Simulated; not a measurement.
# Te2Pd (layers cut from the bulk crystal): band gap by G0W0 on PBE

Wanted: the gap of Te2Pd (layers cut from the bulk crystal) with a many-body correction, and the time that it takes.

Calculated with an electronic-structure code; PBE, then G0W0 on it, plane waves, PAW.

## 1. Set-up

The cell holds 3 atoms: 2 Te and 1 Pd. Cell: a = 4.037 Å, b = 4.037 Å, c = 32.300 Å, α = 90.0°, β = 90.0°, γ = 120.0°. It derives from Te2Pd. Vacuum lies along c.

The start is a generated structure, not a measured one. At the settings of the band run the largest force is still 0.08 eV/Å. Spin-orbit coupling is left out unless a step names it. The default PAW set here is soft_2. Its files were made with PBE. The Coulomb interaction is cut off across the vacuum.

## 2. Relaxing the structure

The structure is relaxed first.

This step: DFT, PBE-D3(BJ), plane waves, PAW.

Input file input.yaml:

```yaml
crystal:
  lattice:
    - [4.0365, 0.0, 0.0]
    - [-2.01825, 3.4957115424, 0.0]
    - [0.0, 0.0, 32.3]
  atoms:
    - { symbol: Te, position: [0.66666667, 0.33333333, 0.4603235261] }
    - { symbol: Pd, position: [0.0, 0.0, 0.5] }
    - { symbol: Te, position: [0.33333333, 0.66666667, 0.5396764739] }
  periodic: [true, true, false]
kpoints:
  mp_grid: { grid: [6, 6, 1] }
hamiltonian:
  xc: pbe
  dispersion: d3bj
scf:
  occupations: { method: fermi_dirac, width: 0.02 }
relax:
  f_tol: 0.01
  max_steps: 100
  cell: {}
output:
  write_density: true
  write_potential: true
  elf: true
  volumetric_format: npy
```

Run with:

```console
> dft run input.yaml --threads 4 --pin off --max-ram 17510MiB --backend cpu --events-out ev --progress --plain --runs-dir out
```

Numbers of over 12 decimals in the logs are rounded to 6 here.

Log:

```text
Engine: dft, aarch64-unknown-linux-gnu
Pseudopotentials: kind: paw
Pseudopotential: Te, paw, valence charge 16, recommended cutoff 420 eV (normal), Te.paw
Pseudopotential: Pd, paw, valence charge 18, recommended cutoff 420 eV (normal), Pd.paw
Functional definition: PBE
  parameter kappa = 0.804
  parameter beta = 0.066725
  exchange = pbe_x(kappa = kappa, mu = beta*pi^2/3)
  correlation = pbe_c(beta = beta)
Crystal: 3 atoms, lattice volume = 455.767 Å³
Basis set: ecut = 420 eV, 8927 PW (Γ), exchange–correlation on 54×54×432 points (8 copies of the dense FFT grid, shifted against one another)
Bands: 30, of which v1, the nominal top of the filled ones, is band 25 counted from 1 (24 counted from 0)
Symmetry: 12 space group operations
Space group: P-3m1 (ITA 164), of the structure as read, at distance tolerance 7.7e-5 Å
k-points: 7 of 36
Non-local potential: Te, projectors of the file, l = 0: 2, l = 1: 2, l = 2: 2, l = 3: 2
Non-local potential: Pd, projectors of the file, l = 0: 2, l = 1: 2, l = 2: 2, l = 3: 1
PAW form: soft (Blöchl's): semilocal exchange-correlation on the pseudo side does not see the compensation charge
PAW one-centre angular grid: Te, 590 points (default); XC on 64 Gauss nodes
PAW one-centre angular grid: Pd, 590 points (default); XC on 64 Gauss nodes
Initial density: superposition of atomic densities (neutral atoms: chi_scale 0, normalization atom), corrected by the library's trained network
Initial wavefunctions: pseudopotential atomic-orbital guess
Functional: x = pbe(κ = 0.804, μ = 0.219515), c = pbe(β = 0.066725)
SCF iter   1: F=—  HF=-20934.383547 eV  |F-HF|=—  |Δ(HF+E_count)|=         —  Δρ=1.89e-3  dr2=2.38e-2  ethr=1.77e-3  ⟨swp⟩=17.4  Hψ=1575  notcnv=0
preconditioner: auto → Resta (q_TF=auto, 1.888 Å⁻¹)  ε∞=2.0  [insulator: Δε(μ)=0.684 eV  Ē_g=8.275 eV  σ=0.020 eV  W_gap=1.00  n_scr=48 (ndim 8)  ℏωp=8.2 eV  f_vac=0.794  D(μ)=0.00/eV (n_scr^D=0)  ε∞_Penn≈2.0  vacuum switching on, ρ_ref=5.0e-3 e/Å³]
SCF iter   2: F=—  HF=-20934.381016 eV  |F-HF|=—  |Δ(HF+E_count)|=   2.53e-3  Δρ=2.16e-3  dr2=3.33e-2  ethr=4.76e-5  ⟨swp⟩=4.6  Hψ=628  notcnv=0  defer=2
SCF iter   3: F=—  HF=-20934.375993 eV  |F-HF|=—  |Δ(HF+E_count)|=   5.02e-3  Δρ=3.90e-4  dr2=8.30e-4  ethr=4.76e-5  ⟨swp⟩=3.0  Hψ=338  notcnv=0  defer=2
SCF iter   4: F=—  HF=-20934.376193 eV  |F-HF|=—  |Δ(HF+E_count)|=   2.00e-4  Δρ=6.76e-5  dr2=2.02e-5  ethr=1.66e-6  ⟨swp⟩=3.0  Hψ=497  notcnv=0  defer=2
SCF iter   5: F=—  HF=-20934.376285 eV  |F-HF|=—  |Δ(HF+E_count)|=   9.25e-5  Δρ=1.95e-5  dr2=2.33e-6  ethr=4.04e-8  ⟨swp⟩=3.7  Hψ=556  notcnv=0  defer=2
SCF iter   6: F=—  HF=-20934.376286 eV  |F-HF|=—  |Δ(HF+E_count)|=   7.87e-7  Δρ=7.08e-6  dr2=2.85e-7  ethr=4.66e-9  ⟨swp⟩=3.0  Hψ=439  notcnv=0  defer=2
SCF iter   7: F=-20934.376286 eV  HF=-20934.376286 eV  |F-HF|=3.71e-8  |Δ(HF+E_count)|=   1.54e-7  Δρ=1.75e-6  dr2=1.44e-8  ethr=2.00e-10  ⟨swp⟩=15.0  Hψ=1840  notcnv=0
SCF 1 converged in 7 iterations: F = -20934.376286 eV  dr2 = 1.44e-8
  greatest PAW one-centre occupation: 0.999 electrons in one spin orbital (limit 2), on the Pd atom at site 1 (counted from 0), in its partial waves of l = 0
relax step   1: F+E_penalty+E_count = -20934.37628641 eV  Δ(F+E_penalty+E_count) = +0.000e0 eV  max|allowed force component| = 7.393e-1 eV/Å  Δτ_max = 0.0000 Å  P = +1.081 N/m  Ω = 455.767 Å³  fix = [c, alpha, beta]  reactions: c +0.000 N/m  (7 SCF iters, dr2 threshold 1.00e-7 eV, accepted)
[...]
relax step   2: F+E_penalty+E_count = -20934.34374822 eV  Δ(F+E_penalty+E_count) = +3.254e-2 eV  max|allowed force component| = 8.440e-1 eV/Å  Δτ_max = 0.1994 Å  P = -2.867 N/m  Ω = 453.118 Å³  energy of the carried Pulay correction = +1.067e-4 eV  fix = [c, alpha, beta]  (8 SCF iters, dr2 threshold 3.00e-7 eV, rejected (line search))
[...]
relax step   3: F+E_penalty+E_count = -20934.44317902 eV  Δ(F+E_penalty+E_count) = -6.689e-2 eV  max|allowed force component| = 1.957e-2 eV/Å  Δτ_max = 0.0957 Å  P = -0.724 N/m  Ω = 451.332 Å³  energy of the carried Pulay correction = +1.790e-4 eV  fix = [c, alpha, beta]  reactions: c -0.000 N/m  (11 SCF iters, accepted)
[...]
relax step   4: F+E_penalty+E_count = -20934.44837683 eV  Δ(F+E_penalty+E_count) = -5.198e-3 eV  max|allowed force component| = 2.444e-2 eV/Å  Δτ_max = 0.0137 Å  P = -0.377 N/m  Ω = 446.094 Å³  energy of the carried Pulay correction = +3.927e-4 eV  fix = [c, alpha, beta]  reactions: c -0.000 N/m  (6 SCF iters, dr2 threshold 3.00e-7 eV, accepted)
[...]
relax step   5: F+E_penalty+E_count = -20934.44995495 eV  Δ(F+E_penalty+E_count) = -1.578e-3 eV  max|allowed force component| = 7.151e-4 eV/Å  Δτ_max = 0.0087 Å  P = +0.008 N/m  Ω = 441.606 Å³  energy of the carried Pulay correction = +5.778e-4 eV  fix = [c, alpha, beta]  reactions: c +0.000 N/m  (6 SCF iters, dr2 threshold 2.25e-7 eV, accepted)
[...]
relax step   6: F+E_penalty+E_count = -20934.44934081 eV  Δ(F+E_penalty+E_count) = +6.141e-4 eV  max|allowed force component| = 6.669e-4 eV/Å  Δτ_max = 0.0000 Å  P = +0.011 N/m  Ω = 441.606 Å³  fix = [c, alpha, beta]  reactions: c +0.000 N/m  stress off target by 1.06e-2 N/m on what of the cell is left free  SCF on the basis re-selected at this cell (its energy is not comparable with the rows above)  (7 SCF iters)
basis re-selected at this cell: Δ(F+E_penalty+E_count) = +6.141e-4 eV, ΔP = +0.002 N/m vs the last step (what re-selecting the basis moved, of the pressure what is left beyond the Pulay correction that the steps carried, after the strain that the cell walked since its last selection, with what the two solves' SCF thresholds leave and, on support functions, any second-order correction that the steps lacked; it is no m [...]
SCF converged after 7 iterations
Free energy (F): -20934.449341 eV
Harris-Foulkes:  -20934.449341 eV  (|F-HF|=7.28e-12)
Internal energy: -20934.449338 eV  (E = F + TS)
E sigma→0 (E₀):  -20934.449339 eV
Entropy (-TS):   -0.000003 eV (-0.001 meV/atom)
Fermi energy:    -4.334737 eV
--- Per-component energies (eV) ---
  E_band       = -1552.053150
  E_kinetic    = 874.241649
  E_local      = -115104.517174  (includes V_loc(G=0)·N_el)
  E_nonlocal   = -404.609647
  E_hartree    = 57295.829844
  E_xc         = -417.154369
  E_vxc        = -419.739395  (∫ρ·V_xc dr)
  E_paw        = -13074.687352  (= ΣΔE_a)
  E_vpaw       = -1089.088211  (= ΣTr[D̂ρ^β])
  E_aug_tail   = -0.000184  (compensation charges beyond the density's cutoff)
  E_ewald      = 49897.437951
  E_disp       = -0.990057  (pairwise vdW)
  E_smearing   = -0.000003  (= −TS)
  E_closure    = 0.000000  (closes the sum)
  Σ components = -20934.449341   (vs F -20934.449341, Δ=0.00e0)
--- Forces (eV/Å), atoms counted from 1 ---
  atom   1  Te    -0.00000000     0.00000000     0.00066693
  atom   2  Pd     0.00000000     0.00000000     0.00000000
  atom   3  Te    -0.00000000    -0.00000000    -0.00066693
  max |Σ_I F_I| component: 6.51e-19 eV/Å
--- 2D stress c σ (N/m, compression-positive) ---
        0.010580       0.000000      -0.000000
        0.000000       0.010580      -0.000000
       -0.000000      -0.000000       0.000000
  P = ½ c Tr σ = 0.0106 N/m
--- Band table (eV; the first three rows and the last of 7) ---
  k-point 0: bands = [... 21 lower, -6.6810, -5.3703, -4.5301, -4.5301, -2.8521, -2.8521, -0.7510, -0.5435, ... 1 higher]
  k-point 1: bands = [... 21 lower, -6.9666, -5.6001, -4.9888, -4.9427, -4.1116, -3.0437, -0.3005, -0.1454, ... 1 higher]
  k-point 2: bands = [... 21 lower, -7.4181, -6.8866, -5.9399, -5.7899, -3.9119, -3.1150, -0.6889, 0.4572, ... 1 higher]
  k-point 6: bands = [... 21 lower, -7.9240, -7.1489, -6.6422, -6.6422, -4.0489, -4.0489, 0.3407, 1.8200, ... 1 higher]
  the weakly bound empty levels are not read free of the cell's end (no_gap_told)
--- Relaxed structure (5 steps of the walk, 4 accepted, 1 SCFs on fresh bases) ---
  F+E_penalty+E_count = -20934.44934081 eV   max|allowed force component| = 6.669e-4 eV/Å   (the final SCF, on the basis selected at the relaxed cell)
  cell:  # Å, volume = 441.6062 Å³
    - [3.973297, 0, 0]
    - [-1.986648, 3.440976, 0]
    - [0, 0, 32.3]
  atoms:
    - { symbol: Te, position: [0.666667, 0.333333, 0.456666] }
    - { symbol: Pd, position: [0, 0, 0.5] }
    - { symbol: Te, position: [0.333333, 0.666667, 0.543334] }
```

Run time: 14 s. Hardware: 4 threads of Arm Neoverse V1, shared host; peak memory 0.77 GiB; 51 s of CPU time.

The steps of the relaxation:

```tsv
step	energy less that of the first step (eV)	largest force component (eV/Å)	volume (Å³)
1	0.0000	0.7393	455.77
2	0.0325	0.8440	453.12
3	-0.0669	0.0196	451.33
4	-0.0721	0.0244	446.09
5	-0.0737	0.0007	441.61
6*	-0.0731	0.0007	441.61
```

Relaxation steps marked * repeat the geometry before them on a plane-wave basis chosen anew for their cell, so energy and pressure can jump there. Relaxation step 2 was tried and not accepted.

Forces are held to the 12 operations that the run works with; a distortion that breaks them can't arise in this run.

```tsv
cell as run	before	after	change
a (Å)	4.037	3.973	-1.6 %
b (Å)	4.037	3.973	-1.6 %
```

The atoms that moved most (Å, along periodic axes as changes of fractional coordinates times the final cell, across vacuum about the mean position):

```tsv
atom	dx	dy	dz	length
Te3	0.000	0.000	0.118	0.118
Te1	0.000	0.000	-0.118	0.118
```

The relaxed structure:

```xyz
3
Lattice="3.9733 0.0000 0.0000 -1.9866 3.4410 0.0000 0.0000 0.0000 32.3000" Properties=species:S:1:pos:R:3
Te    1.9866    1.1470   14.7503
Pd    0.0000    0.0000   16.1500
Te    0.0000    2.2940   17.5497
```

## 3. Bands along the symmetry lines

Levels along a band path and on the mesh show where this functional puts the band edges.

This step: DFT, PBE, plane waves, PAW.

The cell differs from the one that the last finished run ended in (c 32.300 → 28.800 Å).

Input file input.yaml:

```yaml
crystal:
  lattice:
    - [3.9732966514, 0.0, 0.0]
    - [-1.9866483257, 3.4409758369, 0.0]
    - [0.0, 0.0, 28.8]
  atoms:
    - { symbol: Te, position: [0.6666666667, 0.3333333333, 0.4514001764] }
    - { symbol: Pd, position: [0.0, 0.0, 0.5] }
    - { symbol: Te, position: [0.3333333333, 0.6666666667, 0.5485998236] }
  periodic: [true, true, false]
kpoints:
  mp_grid: { grid: [6, 6, 1] }
  band_path:
    path:
      - [0, 0, 0]
      - [0.5, 0, 0]
      - [0.3333333333333, 0.3333333333333, 0]
      - [0, 0, 0]
    npoints: 10
hamiltonian:
  xc: pbe
scf:
  occupations: { method: fermi_dirac, width: 0.02 }
  n_extra_bands: 5
output:
  eigenvalues: true
  forces: true
  stress: true
  write_density: true
  write_potential: true
  elf: true
  volumetric_format: npy
```

Log:

```text
[...]
Crystal: 3 atoms, lattice volume = 393.754 Å³
Basis set: ecut = 420 eV, 7789 PW (Γ), exchange–correlation on 54×54×400 points (8 copies of the dense FFT grid, shifted against one another)
Bands: 30, of which v1, the nominal top of the filled ones, is band 25 counted from 1 (24 counted from 0)
Symmetry: 12 space group operations
[...]
k-points: 7 of 36
[...]
SCF iter   1: F=—  HF=-20933.466135 eV  |F-HF|=—  |Δ(HF+E_count)|=         —  Δρ=2.46e-3  dr2=3.83e-2  ethr=1.77e-3  ⟨swp⟩=17.0  Hψ=1535  notcnv=0
[...]
SCF iter   7: F=-20933.459285 eV  HF=-20933.459285 eV  |F-HF|=3.43e-8  |Δ(HF+E_count)|=   4.00e-7  Δρ=1.92e-6  dr2=2.15e-8  ethr=2.00e-10  ⟨swp⟩=21.0  Hψ=2107  notcnv=0
SCF 1 converged in 7 iterations: F = -20933.459285 eV  dr2 = 2.15e-8
[...]
NSCF: frozen V_eff on 31 k-points
SCF converged after 7 iterations
Free energy (F): -20933.459285 eV
[...]
Internal energy: -20933.459282 eV  (E = F + TS)
E sigma→0 (E₀):  -20933.459283 eV
Entropy (-TS):   -0.000003 eV (-0.001 meV/atom)
Fermi energy:    -4.334613 eV
[...]
--- Forces (eV/Å), atoms counted from 1 ---
  atom   1  Te    -0.00000000    -0.00000000    -0.08349571
  atom   2  Pd    -0.00000000     0.00000000     0.00000000
  atom   3  Te     0.00000000     0.00000000     0.08349571
  max |Σ_I F_I| component: 4.16e-17 eV/Å
--- 2D stress c σ (N/m, compression-positive) ---
        1.215359       0.000000       0.000000
        0.000000       1.215359       0.000000
        0.000000       0.000000       0.000000
  P = ½ c Tr σ = 1.2154 N/m
--- Band table (eV; the first three rows and the last of 7) ---
  k-point 0: bands = [... 21 lower, -6.6809, -5.3702, -4.5300, -4.5300, -2.8519, -2.8519, -0.7489 (-0.7507°), -0.5406, ... 1 higher]
  k-point 1: bands = [... 21 lower, -6.9665, -5.6000, -4.9887, -4.9426, -4.1114, -3.0436, -0.2976 (-0.3004°), -0.1404, ... 1 higher]
  k-point 2: bands = [... 21 lower, -7.4180, -6.8865, -5.9398, -5.7898, -3.9118, -3.1148, -0.6888, 0.4579, ... 1 higher]
  k-point 6: bands = [... 21 lower, -7.9239, -7.1488, -6.6420, -6.6420, -4.0488, -4.0488, 0.3408, 1.8201, ... 1 higher]
  ° read free of the cell's end (the report's vacuum.weakly_bound_levels)
```

It took 5.6 s on 4 threads; peak memory 0.71 GiB; 19 s of CPU time.

The column dr2 measures how far the density is from self-consistency, as an energy; F and HF (Harris–Foulkes) agree once it is small.

Numbers from this step:

```
filled bands                    : 25
gap                             : 0.1755 eV
valence top at                  : Γ
conduction bottom at            : k = (0.233, 0.233, 0.000)
least direct gap                : 0.6521 eV
cell height                     : 28.80 Å
thickness between outer atoms   : 2.799 Å
ionisation potential (top face) : 4.530 eV
electron affinity (top face)    : 4.354 eV
```

Over mesh and path the gap is 0.176 eV, from k = Γ to k = (0.233, 0.233, 0.000). The least direct gap found is 0.652 eV, at k = (0.200, 0.000, 0.000).

Electronic bands along the path, in eV, zero at the top of the highest nominally filled band:

```tsv
point	band 22	band 23	band 24	band 25	band 26	band 27	band 28	band 29
Γ	-2.15	-0.84	0.00	0.00	1.68	1.68	3.78	3.99
halfway	-2.73	-1.70	-0.89	-0.71	0.25	1.43	4.26	4.73
M	-3.27	-2.78	-2.06	-1.81	1.00	1.42	3.56	4.95
halfway	-3.28	-3.11	-1.99	-1.80	0.59	0.90	4.45	5.86
K	-3.39	-2.62	-2.11	-2.11	0.48	0.48	4.87	6.35
halfway	-2.91	-1.75	-1.69	-0.54	0.49	0.80	4.79	4.88
Γ	-2.15	-0.84	0.00	0.00	1.68	1.68	3.78	3.99
```

Valence density in the ca plane at fractional y = 0.000, with atoms of Pd within 0.2 Å of it. It is the smooth field of the valence electrons, not physical close to the nuclei.

Ten steps, logarithmic in the rise over the least value, from '0' (0 e/Å³) to '9' (13 e/Å³), each cell a mean:
```
00000000000000000000136999631000000000000000
00000000000000000001124676421100000000000000
00000000000000000011122333221110000000000000
00000000000000000012222212222210000000000000
00000000000000000112222111222211000000000000
00000000000000000112222111222211000000000000
00000000000000000011222222222110000000000000
00000000000000000001123454321100000000000000
00000000000000000000125887521000000000000000
00000000000000000000137999731000000000000000
```
Columns run along c (16.0 Å, from fractional 0.20 to 0.75 of the cell), rows up along a (4.0 Å). Atoms in or near the plane, at fractional coordinates: Pd at (0.50, 0.00).

ELF in the ca plane at fractional y = 0.000, with atoms of Pd within 0.2 Å of it. It is the smooth field of the valence electrons, not physical close to the nuclei.

Values, 6 rows by 16 columns, each cell a mean:
```
0.00 0.00 0.00 0.00 0.00 0.01 0.07 0.21 0.44 0.41 0.19 0.05 0.01 0.00 0.00 0.00
0.00 0.00 0.00 0.00 0.01 0.09 0.35 0.45 0.29 0.31 0.46 0.29 0.06 0.01 0.00 0.00
0.00 0.00 0.00 0.00 0.03 0.26 0.63 0.55 0.33 0.39 0.58 0.59 0.18 0.02 0.00 0.00
0.00 0.00 0.00 0.00 0.02 0.22 0.58 0.56 0.32 0.39 0.58 0.54 0.15 0.01 0.00 0.00
0.00 0.00 0.00 0.00 0.01 0.05 0.23 0.36 0.32 0.31 0.36 0.19 0.03 0.00 0.00 0.00
0.00 0.00 0.00 0.00 0.00 0.01 0.05 0.20 0.45 0.44 0.16 0.03 0.00 0.00 0.00 0.00
```
Columns run along c (16.0 Å, from fractional 0.20 to 0.75 of the cell), rows up along a (4.0 Å). Atoms in or near the plane, at fractional coordinates: Pd at (0.50, 0.00).

[end of part 1 of 2]

[Paths, hosts, dates, memory and timing lines, banners, echoed tables and standing remarks are left out of the program output.]

[Logs are printed without paths, hosts, clocks, repeated set-up lines and the standing remarks that a program may print on its own settings, such as how far it seeks lower states.]

[Runs of the session that timed out or met a known fault of the program may be left out.]

[Cells called generated may have been cut or substituted from an entry of the Crystallography Open Database or the Materials Project.]

[Hosts, paths, dates, database ids (printed as entryN), source tags and the programs' standing remarks are cut or masked in the printed files.]
